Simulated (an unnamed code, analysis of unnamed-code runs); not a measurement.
# Li_i (6-fold void) (0) in a 56-atom cell of Li2ZnCl4 (Fd-3m), part 2 of 2

One charge state (0) of a self-interstitial in Li2ZnCl4 (Fd-3m), run in a cell of 56 host atoms with 1 Li put in.

unnamed code; plane-wave PAW DFT, PBEsol; relaxation and single points of a defect supercell.

So far: Starting point; Geometry, PBEsol.

## 3. Levels and charges at this geometry

Level of this step: plane-wave PAW DFT, PBEsol; single point of a neutral defect supercell on the structure relaxed with PBEsol; PAW set soft_1 (unnamed code).

This run also reports how far each state near the gap is spread, and the spin density at the nuclei.

File q0_M1.point/input.yaml:

```yaml
crystal:
  checkpoint: "../q0_M1.relax_smeared.run"
  host: checkpoint
basis:
  ecutwfc: 420
  xc_grid: 2
hamiltonian:
  xc: pbesol
  pseudopotentials: { kind: paw, paw: { folder: soft_1 }, xc_functional: pbe }
kpoints:
  mp_grid: { grid: [1, 1, 1] }
magnetization:
  spin_polarized: true
  initial_magnetization: 1
  spin_locking: { lock_magnetization: hard }
scf:
  occupations: { method: fermi_dirac, width: 0.01 }
  max_iter: 80
output:
  forces: true
  eigenvalues: true
  charged_corrections:
    epsilon: 3.24
    static_epsilon: 8.04
    defect_position: [0.5, 0.5, 0.753276]
  eigenstates: { localisation: true }
  populations: true
  efg: {}
checkpoint:
  read: "../q0_M1.relax_smeared.run"
  write: "../q0_M1.point.run"
  compress: false
  write_wavefunctions: false
  write_every: 100000
```

Run with:

```bash
$ dft run input.yaml --threads 4 --pin off --max-ram 7536MiB --backend cpu --events-out ev --progress --plain --runs-dir out
```

Numbers of over 12 decimals in the logs are rounded to 6 here.

The log of the run:

```text
[...]
crystal.checkpoint: the structure is that of <dir>, a `relax` run, at its step 7: its result, under pbesol at a charge of 0 e; 57 atoms read, 0 with a starting moment; crystal.structure_sha256 for this input is
[...]
Crystal: 57 atoms, lattice volume = 1071.315 Å³
Basis set: ecut = 420 eV, 20863 PW (Γ), exchange–correlation on 144×144×144 points (8 copies of the dense FFT grid, shifted against one another)
Bands: 243, of which v1, the nominal top of the filled ones, is band 186 counted from 1 (185 counted from 0)
Symmetry: 1 space group operations
[...]
k-points: 1
[...]
Starting moments: Σ|m| = 1 μB on 57 of 57 sites; this step starts from the density that it was given
[...]
SCF iter   1: F=—  HF=-63729.058931 eV  |F-HF|=—  |Δ(HF+E_count)|=         —  Δρ=8.42e-7 (↑8.42e-7 ↓8.00e-7)  dr2=4.42e-8  dr2_m=2.87e-10  M=1.000 μB ∫|m|=1.077 μB  β_m=0.30  ethr=3.78e-11  ⟨swp⟩=3.0  Hψ=1184  notcnv=0
[...]
SCF iter   2: F=-63729.058931 eV  HF=-63729.058931 eV  |F-HF|=1.14e-8  |Δ(HF+E_count)|=   7.71e-9  Δρ=6.63e-7 (↑6.63e-7 ↓6.36e-7)  dr2=2.83e-8  dr2_m=1.60e-10  M=1.000 μB ∫|m|=1.077 μB  ethr=1.19e-11  ⟨swp⟩=2.0  Hψ=865  notcnv=0
SCF 1 converged in 2 iterations: F = -63729.058931 eV  dr2 = 2.83e-8
[...]
SCF converged after 2 iterations
Magnetization: 1.0000 μB (186.0000 up, 185.0000 down)
Absolute magnetization: 1.0880 μB (∫|ρ↑−ρ↓|, with the PAW one-centre terms)
[...]
Per-site moments (μB) at R_I (Å): [(0.00288555, 0.950292), (0.00278434, 1.016557), (0.0027915, 1.016411), [... 54 left out ...]
Free energy (F): -63729.058931 eV
[...]
Internal energy: -63729.058899 eV  (E = F + TS)
E sigma→0 (E₀):  -63729.058915 eV
Entropy (-TS):   -0.000032 eV (-0.001 meV/atom)
Fermi energy:    6.323911 (↑ 6.366212, ↓ 4.302991) eV
[...]
--- Forces (eV/Å), atoms counted from 1 ---
  atom   1  Li     0.00185482     0.00239279    -0.00590384
  atom   2  Li     0.00030502    -0.00037064    -0.00085626
  [... 9 atoms left out ...]
  atom  12  Li    -0.00312754    -0.00300694    -0.00582348
  [... 7 atoms left out ...]
  atom  20  Zn     0.00100868    -0.00010840     0.00319337
  [... 1 atom left out ...]
  atom  22  Zn    -0.00172632     0.00167742    -0.00219498
  atom  23  Zn     0.00188914    -0.00147379    -0.00447902
  [... 2 atoms left out ...]
  atom  26  Cl     0.00028735     0.00048520    -0.00019239
  [... 2 atoms left out ...]
  atom  29  Cl     0.00688628     0.00616084     0.00177616
  [... 18 atoms left out ...]
  atom  48  Cl    -0.00479436    -0.00600900     0.00078484
  [... 2 atoms left out ...]
  atom  51  Cl     0.00054163     0.00010229     0.00010797
  [... 5 atoms left out ...]
  atom  57  Li    -0.00046584    -0.00045792    -0.00425485
  max |Σ_I F_I| component: 2.31e-5 eV/Å
--- PAW observables at the nuclei: V_zz in 10²¹ V/m², potentials from the cell's mean, atoms counted from 1 ---
  atom   1  Li V_zz =    +0.100398   η = 0.2480   by run symmetry: allowed
            electrostatic potential = -165.680937 V   contact ρ = 92.947126 e/Å³   contact ρ_s (e/Å³): all electrons +0.032409, valence +0.031555
  [... 20 lines on atoms farther from the defect left out ...]
  atom  12  Li V_zz =    +0.100979   η = 0.2451   by run symmetry: allowed
[...]
atom  20  Zn V_zz =    -4.253515   η = 0.4108   by run symmetry: allowed
[...]
atom  22  Zn V_zz =    +2.151446   η = 0.0399   by run symmetry: allowed
[...]
atom  23  Zn V_zz =    +2.156787   η = 0.0293   by run symmetry: allowed
[...]
atom  26  Cl V_zz =    +9.715681   η = 0.3753   by run symmetry: allowed
[...]
atom  29  Cl V_zz =   +10.335423   η = 0.3596   by run symmetry: allowed
[...]
atom  48  Cl V_zz =   +10.330283   η = 0.3584   by run symmetry: allowed
[...]
atom  51  Cl V_zz =    +9.715326   η = 0.3734   by run symmetry: allowed
[...]
atom  57  Li V_zz =    +0.045648   η = 0.8303   by run symmetry: allowed
[...]
--- Band table (eV) ---
[...]
--- Löwdin populations: 57 sites ---
  site symbol       q [e]    m [muB]
     0     Li      2.3466     0.0151
     1     Li      2.3595     0.0104
  [... 9 atoms left out ...]
    11     Li      2.3466     0.0151
  [... 7 atoms left out ...]
    19     Zn     10.7155     0.1059
  [... 1 atom left out ...]
    21     Zn     10.6431     0.0376
    22     Zn     10.6432     0.0376
  [... 2 atoms left out ...]
    25     Cl      7.5907     0.0059
  [... 2 atoms left out ...]
    28     Cl      7.5916     0.0122
  [... 18 atoms left out ...]
    47     Cl      7.5918     0.0121
  [... 2 atoms left out ...]
    50     Cl      7.5907     0.0059
  [... 5 atoms left out ...]
    56     Li      2.3627     0.0126
  spilling = 0.006892 (of n_electrons = 371.000000)
```

It took 16 s on 4 threads of Arm Neoverse V1, shared host; peak memory 1.6 GiB; 60 s of CPU time.

States next to the filling edge at the first k-point, on the run's own zero (eigenstates.tsv). The participation number counts the atoms that a state is spread over, of 57; bands count from 0.

| spin | band | energy (eV) | occupation | participation | largest share on | share |
| --- | --- | --- | --- | --- | --- | --- |
| down | 179 | 2.033 | 1.00 | 19.7 | Cl50 | 0.09 |
| down | 180 | 2.051 | 1.00 | 24.0 | Cl53 | 0.07 |
| down | 181 | 2.057 | 1.00 | 18.9 | Cl39 | 0.11 |
| down | 182 | 2.213 | 1.00 | 36.0 | Cl39 | 0.04 |
| down | 183 | 2.226 | 1.00 | 35.9 | Cl45 | 0.04 |
| down | 184 | 2.232 | 1.00 | 35.7 | Cl36 | 0.04 |
| down | 185 | 6.369 | 0.00 | 35.3 | Zn20 | 0.07 |
| down | 186 | 6.537 | 0.00 | 32.5 | Zn20 | 0.07 |
| down | 187 | 7.905 | 0.00 | 8.7 | Zn20 | 0.28 |
| down | 188 | 8.065 | 0.00 | 8.3 | Zn23 | 0.26 |
| down | 189 | 8.066 | 0.00 | 17.1 | Zn22 | 0.14 |
| up | 180 | 2.044 | 1.00 | 23.8 | Cl53 | 0.08 |
| up | 181 | 2.049 | 1.00 | 18.9 | Cl39 | 0.10 |
| up | 182 | 2.205 | 1.00 | 36.0 | Cl39 | 0.04 |
| up | 183 | 2.218 | 1.00 | 36.0 | Cl45 | 0.04 |
| up | 184 | 2.225 | 1.00 | 35.7 | Cl36 | 0.04 |
| up | 185 | 6.279 | 1.00 | 31.7 | Zn20 | 0.09 |
| up | 186 | 6.453 | 0.00 | 30.4 | Zn22 | 0.08 |
| up | 187 | 7.810 | 0.00 | 8.8 | Zn20 | 0.28 |
| up | 188 | 8.018 | 0.00 | 8.5 | Zn23 | 0.29 |
| up | 189 | 8.018 | 0.00 | 9.8 | Zn22 | 0.27 |
| up | 190 | 8.086 | 0.00 | 8.4 | Zn19 | 0.22 |

Under PBEsol at the zone centre alone, the highest filled state is spin up, spread over 32 of 57 atoms, and the lowest empty one, 0.09 eV above it, is spin down, spread over 35 of 57 atoms.

Valence electrons by atom (Löwdin), nearest atoms first, with the excess over far atoms of the same element, which can also hold differences between inequivalent host sites (the log counts sites from 0):

| atom | distance from the centre (Å) | electrons | excess |
| --- | --- | --- | --- |
| Li57 | 0.09 | 2.363 | 0.004 |
| Cl26 | 2.21 | 7.591 | -0.006 |
| Cl51 | 2.21 | 7.591 | -0.006 |
| Cl48 | 2.28 | 7.592 | -0.005 |
| Cl29 | 2.29 | 7.592 | -0.005 |
| Li12 | 2.74 | 2.347 | -0.012 |
| Li1 | 2.74 | 2.347 | -0.012 |
| Zn20 | 2.85 | 10.716 | 0.060 |

The largest moments in the atoms' spheres: Zn20 0.04, Zn19 0.03, Zn18 0.03, Zn17 0.03, Zn23 0.02, Zn22 0.02 μB.

Contact couplings A = (2/3) μ0 ge μB gN μN ρs / (2S h), for each element's most abundant magnetic isotope:

| atom | isotope | distance from the centre (Å) | contact spin density (e/Å³) | A (MHz) |
| --- | --- | --- | --- | --- |
| Zn20 | 67Zn | 2.85 | 8.48 | 352.1 |
| Zn19 | 67Zn | 5.73 | 5.50 | 228.5 |
| Zn18 | 67Zn | 5.74 | 5.50 | 228.4 |
| Zn17 | 67Zn | 7.66 | 5.36 | 222.6 |
| Zn23 | 67Zn | 3.67 | 3.23 | 134.2 |
| Zn22 | 67Zn | 3.66 | 3.23 | 134.1 |
| Zn21 | 67Zn | 6.23 | 2.68 | 111.1 |
| Zn24 | 67Zn | 6.22 | 2.67 | 111.1 |
| Cl38 | 35Cl | 4.39 | 0.995 | 64.6 |
| Cl43 | 35Cl | 4.39 | 0.994 | 64.6 |

## 4. A twin run

The first relaxation is repeated from another random start, with a change in its input.

File q0_M1.try0/input.yaml:

```yaml
crystal:
  lattice:
    - [10.23227833, 0.0, 0.0]
    - [0.0, 10.23227833, 0.0]
    - [0.0, 0.0, 10.23227833]
  atoms:
    - { symbol: Li, position: [0.375, 0.375, 0.625] }
    - { symbol: Li, position: [0.375, 0.875, 0.125] }
[... 9 atom lines left out ...]
    - { symbol: Li, position: [0.625, 0.625, 0.625] }
[... 7 atom lines left out ...]
    - { symbol: Zn, position: [0.5, 0.5, 0.0] }
[... 1 atom line left out ...]
    - { symbol: Zn, position: [0.25, 0.75, 0.75] }
    - { symbol: Zn, position: [0.75, 0.25, 0.75] }
[... 2 atom lines left out ...]
    - { symbol: Cl, position: [0.37837204, 0.62162796, 0.62162796] }
[... 2 atom lines left out ...]
    - { symbol: Cl, position: [0.37162796, 0.37162796, 0.87162796] }
[... 3 atom lines left out ...]
    - { symbol: Cl, position: [0.37837204, 0.37837204, 0.37837204] }
[... 14 atom lines left out ...]
    - { symbol: Cl, position: [0.62837204, 0.62837204, 0.87162796] }
[... 2 atom lines left out ...]
    - { symbol: Cl, position: [0.62162796, 0.37837204, 0.62162796] }
[... 4 atom lines left out ...]
    - { symbol: Cl, position: [0.62162796, 0.62162796, 0.37837204] }
    - { symbol: Li, position: [0.5, 0.5, 0.753276] }
  host:
    repeats: [1, 1, 1]
    atoms:
      - { symbol: Li, position: [0.375, 0.375, 0.625] }
      - { symbol: Li, position: [0.375, 0.875, 0.125] }
      # ... 54 more atoms of the perfect host
basis:
  ecutwfc: 420
  xc_grid: 2
hamiltonian:
  xc: pbesol
  pseudopotentials: { kind: paw, paw: { folder: soft_1 }, xc_functional: pbe }
kpoints:
  mp_grid: { grid: [1, 1, 1] }
magnetization:
  spin_polarized: true
  initial_magnetization: 1
  spin_locking: { lock_magnetization: hard }
scf:
  occupations: { method: fermi_dirac, width: 0.01 }
  max_iter: 80
output:
  forces: true
  charged_corrections:
    epsilon: 3.24
    static_epsilon: 8.04
    defect_position: [0.5, 0.5, 0.753276]
relax:
  f_tol: 0.01
  max_steps: 40
  random_displacement: { amplitude: 0.2, seed: 6029 }
```

The log of the run:

```text
[...]
Crystal: 57 atoms, lattice volume = 1071.315 Å³
Basis set: ecut = 420 eV, 20863 PW (Γ), exchange–correlation on 144×144×144 points (8 copies of the dense FFT grid, shifted against one another)
Bands: 243, of which v1, the nominal top of the filled ones, is band 186 counted from 1 (185 counted from 0)
Symmetry: 1 space group operations
k-points: 1
[...]
Starting moments: Σ|m| = 1 μB on 57 of 57 sites
[...]
SCF iter   1: F=—  HF=-63742.935145 eV  |F-HF|=—  |Δ(HF+E_count)|=         —  Δρ=4.32e-2 (↑4.19e-2 ↓4.32e-2)  dr2=5.18e1  dr2_m=3.68e-2  M=1.000 μB ∫|m|=1.007 μB  β_m=0.30  ethr=3.10e-3  ⟨swp⟩=7.0  Hψ=2416  notcnv=0  defer=94
[...]
SCF iter  12: F=-63724.380550 eV  HF=-63724.380550 eV  |F-HF|=1.12e-7  |Δ(HF+E_count)|=   9.54e-7  Δρ=1.16e-6 (↑1.16e-6 ↓1.05e-6)  dr2=7.50e-8  dr2_m=7.25e-10  M=1.000 μB ∫|m|=1.076 μB  ethr=1.89e-10  ⟨swp⟩=3.0  Hψ=1084  notcnv=0
SCF 1 converged in 12 iterations: F = -63724.380550 eV  dr2 = 7.50e-8
[...]
relax step   1: F+E_penalty+E_count = -63724.38054988 eV  Δ(F+E_penalty+E_count) = +0.000e0 eV  max|allowed force component| = 2.045e0 eV/Å  Δτ_max = 0.0000 Å  (12 SCF iters, dr2 threshold 2.50e-6 eV, accepted)
[...]
relax step   2: F+E_penalty+E_count = -63727.38905405 eV  Δ(F+E_penalty+E_count) = -3.009e0 eV  max|allowed force component| = 9.625e-1 eV/Å  Δτ_max = 0.1995 Å  (8 SCF iters, dr2 threshold 1.00e-4 eV, accepted)
[...]
relax step   5: F+E_penalty+E_count = -63729.05879098 eV  Δ(F+E_penalty+E_count) = -7.331e-3 eV  max|allowed force component| = 1.870e-2 eV/Å  Δτ_max = 0.0433 Å  (8 SCF iters, dr2 threshold 1.60e-7 eV, accepted)
[...]
relax step   7: F+E_penalty+E_count = -63729.05951087 eV  Δ(F+E_penalty+E_count) = -1.378e-4 eV  max|allowed force component| = 3.281e-3 eV/Å  Δτ_max = 0.0039 Å  (7 SCF iters, accepted)
NSCF: frozen V_eff on 1 k-points
[...]
SCF converged after 7 iterations
Stability checked in part: among states of this total moment the steps that led to this state did not find it unstable. No probe was made; neither looks for a lower state of another moment (fixed_total_moment; see scf.lower_state_search)
Magnetization: 1.0000 μB (186.0000 up, 185.0000 down)
Absolute magnetization: 1.0881 μB (∫|ρ↑−ρ↓|, with the PAW one-centre terms)
[...]
Per-site moments (μB) at R_I (Å): [(0.00288626, 0.947554), (0.00275271, 1.014703), (0.00275291, 1.014702), [... 54 left out ...]
Free energy (F): -63729.059511 eV
[...]
Internal energy: -63729.059469 eV  (E = F + TS)
E sigma→0 (E₀):  -63729.059490 eV
Entropy (-TS):   -0.000041 eV (-0.001 meV/atom)
Fermi energy:    6.326489 (↑ 6.367758, ↓ 4.303054) eV
[...]
--- Forces (eV/Å), atoms counted from 1 ---
  atom   1  Li     0.00050953     0.00066467    -0.00059379
  atom   2  Li     0.00020597     0.00051701    -0.00048195
  [... 9 atoms left out ...]
  atom  12  Li    -0.00059195    -0.00066383    -0.00059551
  [... 7 atoms left out ...]
  atom  20  Zn     0.00017066     0.00021885    -0.00271865
  [... 1 atom left out ...]
  atom  22  Zn     0.00039916    -0.00032412    -0.00064717
  atom  23  Zn    -0.00051642     0.00030717    -0.00056641
  [... 2 atoms left out ...]
  atom  26  Cl     0.00039422    -0.00054310    -0.00129108
  [... 2 atoms left out ...]
  atom  29  Cl     0.00198702     0.00179782     0.00328131
  [... 18 atoms left out ...]
  atom  48  Cl    -0.00190094    -0.00192099     0.00327724
  [... 2 atoms left out ...]
  atom  51  Cl    -0.00051547     0.00062790    -0.00145787
  [... 5 atoms left out ...]
  atom  57  Li     0.00019720    -0.00016943     0.00158065
  max |Σ_I F_I| component: 3.28e-6 eV/Å
--- Band table (eV) ---
[...]
--- Relaxed structure (7 steps of the walk, 7 accepted, 0 SCFs on fresh bases) ---
  F+E_penalty+E_count = -63729.05951087 eV   max|allowed force component| = 3.281e-3 eV/Å
  atoms:
    - { symbol: Li, position: [0.350099, 0.351447, 0.582748] }
    - { symbol: Li, position: [0.370916, 0.879100, 0.123716] }
    [... 9 atoms left out ...]
    - { symbol: Li, position: [0.646560, 0.647945, 0.582737] }
    [... 7 atoms left out ...]
    - { symbol: Zn, position: [0.498309, 0.499689, 0.028952] }
    [... 1 atom left out ...]
    - { symbol: Zn, position: [0.245094, 0.752940, 0.748590] }
    - { symbol: Zn, position: [0.751558, 0.246474, 0.748587] }
    [... 2 atoms left out ...]
    - { symbol: Cl, position: [0.378207, 0.619842, 0.616799] }
    [... 2 atoms left out ...]
    - { symbol: Cl, position: [0.371458, 0.372845, 0.882312] }
    [... 18 atoms left out ...]
    - { symbol: Cl, position: [0.625175, 0.626556, 0.882328] }
    [... 2 atoms left out ...]
    - { symbol: Cl, position: [0.618434, 0.379579, 0.616815] }
    [... 5 atoms left out ...]
    - { symbol: Li, position: [0.498307, 0.499721, 0.758287] }
```

The job ended after 94 s (4 threads; peak memory 1.7 GiB).

The change under test: another random start. Keys that steer the run, such as step limits, occupations and the start, can differ too, as the input shows.

The steps of the relaxation:

| step | energy less that of the first step (eV) | largest force component (eV/Å) |
| --- | --- | --- |
| 1 | 0.0000 | 2.0453 |
| 2 | -3.0085 | 0.9625 |
| 3 | -4.3204 | 0.3921 |
| 4 | -4.6709 | 0.0506 |
| 5 | -4.6782 | 0.0187 |
| 6 | -4.6788 | 0.0123 |
| 7 | -4.6790 | 0.0033 |

The atoms that moved most (Å, from the sites as typed, ahead of the random displacement, the mean shift of all atoms taken out):

| atom | dx | dy | dz | length |
| --- | --- | --- | --- | --- |
| Li12 | 0.238 | 0.238 | -0.398 | 0.521 |
| Li1 | -0.238 | -0.238 | -0.398 | 0.521 |
| Zn20 | 0.000 | 0.000 | 0.331 | 0.331 |
| Cl48 | -0.016 | -0.016 | 0.144 | 0.146 |
| Cl29 | 0.015 | 0.015 | 0.144 | 0.146 |
| Cl38 | -0.087 | 0.087 | 0.076 | 0.145 |
| Cl43 | 0.087 | -0.087 | 0.076 | 0.145 |
| Cl56 | -0.020 | -0.020 | -0.134 | 0.137 |

With the change (another random start) the relaxation ends 0.001 eV below the first, level with it.

From the caveats of place-levels on the PBEsol run of this state at the zone centre alone, each cut to its opening words:

- charge 0 (1 μB): its only k-point is the zone centre, where a defect's energies can be off by tenths of an eV or more
- charge 0 (1 μB): its displacements don't fall off away from the defect: farther atoms stand 0.056 Å off the host's places
- charge 0 (1 μB): flagged: stability check not made

The relaxation ends 82 meV an atom lower than the displaced start, with a largest force component of 0.0033 eV/Å.

## 5. Outcome

- charge: 0
- total moment: 1.00 μB, locked in the input
- energy gained in the first finished relaxation of this state as set up: 1.23 eV, from the start as set up
- largest displacement from the places given at the start: 0.52 Å
- neighbours of Li57: Cl 2.23, Cl 2.23, Cl 2.26, Cl 2.26, Zn 2.76, Li 2.80, Li 2.80 Å
- highest filled state at the first k-point: spin up, spread over 32 of 57 atoms
- lowest empty state at the first k-point: 0.09 eV above it, spin down, spread over 35 of 57 atoms

**Reading.** At charge 0 the cell relaxes by 1.23 eV from its start (a figure that depends in part on that start) in its first finished relaxation; after the last one (PBEsol) atoms stand up to 0.52 Å from the places given at the start; at the first k-point the highest filled state is spread over 32 of 57 atoms and the lowest empty one lies 0.09 eV above it. place-levels (PBEsol) holds charge 0 at 1 μB, and puts (0/−1) at 3.81 eV above the valence top, with a gap of 4.19 eV. The energy fell by 1.227 eV from the randomly displaced start; against the sites as typed, Li12 ends farthest off, by 0.52 Å, once the mean shift is taken out. Under PBEsol the spin or a carrier reads as spread out; as far as it is, those hyperfine couplings shrink as the cell grows and aren't those of a centre alone. With the change (another random start) the relaxation ends 0.001 eV below the first, level with it. Limits: sampling at the zone centre alone can move energies of charged and open-shell states by tenths of an eV or more in cells of this size; PBEsol makes the gap too small and tends to spread out bound carriers.

[Logs are printed without paths, hosts, clocks, repeated set-up lines and the standing remarks that a program may print on its own settings, such as how far it seeks lower states.]

[Hosts, paths, dates, database ids (printed as entryN), source tags and the programs' standing remarks are cut or masked in the printed files.]

[A defect's name tells the site on which it was built; relaxed atoms can leave that site.]

[For some hosts the program warned that the k-mesh of the response run may be too coarse for force constants and the static dielectric constant; such warnings are not shown here.]
